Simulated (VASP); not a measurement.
# Spin-orbit splitting of the valence-band top of germanium at Γ and its effect on the gap

Band calculations often leave out spin-orbit coupling to save effort. In germanium this misplaces the top of the valence band, and with it the gap and the holes that carry current in a device. If the coupled position of one split level is known, symmetry should give the other and the correction to the gap. The first attempt below contains an error in placing the second level, which is found and corrected further on.

## Six states and one coupling constant

Without spin-orbit coupling, three orbital states meet at the valence top at Γ. Under the rotations and reflections about a Ge atom they transform like x, y and z, so they can be treated as an effective l = 1. With spin there are six states, which separate in the double group as

triplet ⊗ spin ½ = Γ₈ (fourfold) ⊕ Γ₇ (twofold)

These correspond to j = 3/2 and j = 1/2. The twofold level is Γ₇ because the valence triplet is even under inversion.

The approximation is to let the coupling act only within these six states, in first order:

H = λ l·s, with l·s = ½[j(j + 1) − l(l + 1) − s(s + 1)]

For j = 1/2 this gives l·s = −1, hence

E₁/₂ = εₜ − λ

where εₜ is the unsplit level.

| quantity | symbol | value | unit | origin |
| --- | --- | --- | --- | --- |
| threefold level at Γ without spin-orbit coupling, from the valence top of that calculation | ε_t | 0 | eV | computed [1] |
| twofold level with spin-orbit coupling, same zero | E_1/2 | −0.1942 | eV | computed [2] |
| gap without spin-orbit coupling | E_g^0 | 0.3780 | eV | computed [1] |
| k meshes without and with spin-orbit coupling | k | 6×6×6; 5×5×5 | – | settings of the runs |

[1] Computed: VASP 6.6.1, plane waves and PAW, Kohn-Sham DFT, r2SCAN.

[2] Computed: VASP 6.6.1, plane waves and PAW, Kohn-Sham DFT, r2SCAN, spin-orbit coupling.

All inputs are computed. Starting structures of one or more of the runs came from the Crystallography Open Database. The two runs are put on a common energy scale by aligning the isolated s-like valence level at Γ, which spin-orbit coupling leaves in place in first order.

The coupling constant follows from the twofold level:

λ = εₜ − E₁/₂ = 0 − (−0.1942 eV) = 0.1942 eV

## Placing the fourfold level

The twofold level has moved down by λ. Taking the splitting to be symmetric about the original level, the fourfold level moves up by the same amount:

E₃/₂ = εₜ + λ = 0 + 0.1942 eV = 0.1942 eV

The trace offers a check. Each component of l has zero trace over the triplet, so H has zero trace over the six states, and their shifts must add up to zero. Here four states rise by 0.1942 eV and two fall by 0.1942 eV. Two of the upward shifts are left uncancelled:

4 × λ − 2 × λ = 2λ ≠ 0

The fault is the assumed symmetry. Equal and opposite shifts are right for two levels of equal degeneracy, but here four states balance two, so each of the four may move only half as far. The operator says the same: for j = 3/2, l·s = +½. The correct step is

E₃/₂ = εₜ + λ/2 = 0 + 0.1942 eV / 2 = 0.09710 eV

The sum of shifts is now 4 × λ/2 − 2 × λ = 0.

## Splitting and gap

The distance between the two levels is

Δ = E₃/₂ − E₁/₂ = 3λ/2 = 3 × 0.1942 eV / 2 = 0.2913 eV

The fourfold level therefore lies Δ/3 above the unsplit one, and the twofold level 2Δ/3 below it.

The fourfold level is the new valence top. The conduction edge is orbitally non-degenerate and does not move in first order, so the gap shrinks by the rise of the valence top:

−δEg = λ/2 = 0.1942 eV / 2 = 0.09710 eV

Egˢᴼ = Eg⁰ − λ/2 = 0.3780 eV − 0.09710 eV = 0.2809 eV

−δEg/Eg⁰ = 0.09710 eV / 0.3780 eV = 26 %

This share is large partly because r²SCAN makes the gap of germanium too small. The shift λ/2 does not itself contain the gap.

| quantity | by hand | reference | unit | hand value less reference |
| --- | --- | --- | --- | --- |
| fourfold level, against the calculation with spin-orbit coupling | 0.09710 | 0.09420 (a) | eV | +0.0029 |
| splitting | 0.2913 | 0.2884 (a) | eV | +0.0029 (+1.0 %) |
| gap | 0.2809 | 0.2847 (a) | eV | −0.0038 (−1.3 %) |
| splitting, against measurement (valence band spin-orbit splitting) | 0.2913 | 0.29 (b) | eV | +0.0013 (+0.4 %) |

(a) Full calculation, as in [2].

(b) Measured: "The graphene/n-Ge(110) interface: structure, doping, and electronic properties" (2018, arXiv:1801.00549); literature value for bulk Ge; literature value quoted in the paper's computational part; measurement temperature not given.

## What the comparison shows

The estimate puts the fourfold level 0.0029 eV above the full r²SCAN calculation with spin-orbit coupling. The splitting misses by the same amount because the twofold level was taken from that calculation. The two rows are thus a single test of the 2:1 rule, and its outcome depends on how the two runs are aligned.

The miss can be read as a common displacement c of both levels. If the full calculation has levels at c − λ′ and c + λ′/2, the estimate infers λ = λ′ − c and places the fourfold level too high by −3c/2. This gives c of about −2 meV. Three effects can contribute, and the two runs do not separate them:

- **Mixing with other levels.** In second order, levels of the same double-group symmetry repel the valence states: those above push them down, those below push them up. Inversion symmetry forbids mixing with the nearest p-like conduction triplet. The higher levels that may mix lie roughly 10 eV or more above. If the coupling to one of them is no larger than λ, it pushes down by λ² divided by the separation, at most about 4 meV. The filled 3d levels far below also contain states of the right symmetry, and these push up. The sign and size of the sum are therefore left open by this estimate.
- **Unequal runs.** The k meshes differ, and spin-orbit coupling slightly changes the density. Either can move the valence top relative to the s-like reference level, by an amount and with a sign that these two runs cannot show.
- **Alignment.** Spin-orbit coupling leaves the s-like level in place only in first order, and any error in the common energy scale enters c in full. Aligning the runs on the electrostatic potential at the atomic cores instead would move both valence levels by more than the displacement discussed here. The values of λ and c, and with them the miss, therefore belong to the chosen reference level.

Repeating both runs on one mesh would remove the mesh part.

The gap is underestimated by 0.0038 eV. Of this, 0.0029 eV comes from the fourfold level, leaving about 1 meV for a small rise of the conduction edge on the same energy scale. In both calculations the valence top and the conduction minimum lie at Γ, so the gaps compared here are direct. Real germanium has an indirect gap, with its conduction minimum at L, and these values should not be taken for it.

The measured splitting is a literature value for bulk Ge, quoted to two digits in a paper on a graphene/germanium interface, without a temperature. The estimate agrees with it within rounding. So does the splitting of the full calculation, 0.2884 eV, which is a difference within one run and needs no alignment. This supports the coupling strength found with r²SCAN, but it is too coarse to test the small displacement discussed above.

The rule holds at Γ in the unstrained cubic crystal. Strain that lowers the cubic symmetry, or a step away from Γ, already lifts the orbital degeneracy. In crystals of heavier atoms, mixing with other levels grows and the 2:1 rule becomes less exact.

## A neighbouring case

The p-like conduction triplet at Γ obeys the same law with its own λ. It is odd under inversion, so its twofold level is Γ₆, but the fourfold level again moves half as far as the twofold one, in the opposite direction. In the full calculations the weighted centre of this triplet moves down by about 4 meV, against about 2 meV for the valence triplet. An error of alignment alone would shift both equally, so it cannot explain the two shifts together. It could still account for the whole displacement of the valence triplet, with a further effect acting on the conduction triplet.

Wall times in the study that this comes from, which may hold more runs than are used here (VASP, Ge, 2 atoms, cutoff 410 eV), all on 2 MPI ranks of Intel Xeon 6975P-C (Granite Rapids), shared host:

| run | level | k-mesh | wall time |
| --- | --- | --- | --- |
| cell relaxation | r2SCAN | 6×6×6 | 31 s |
| SCF and bands | r2SCAN | 6×6×6 | 78 s |
| SCF and bands | r2SCAN, spin-orbit | 5×5×5 | 6.2 min |
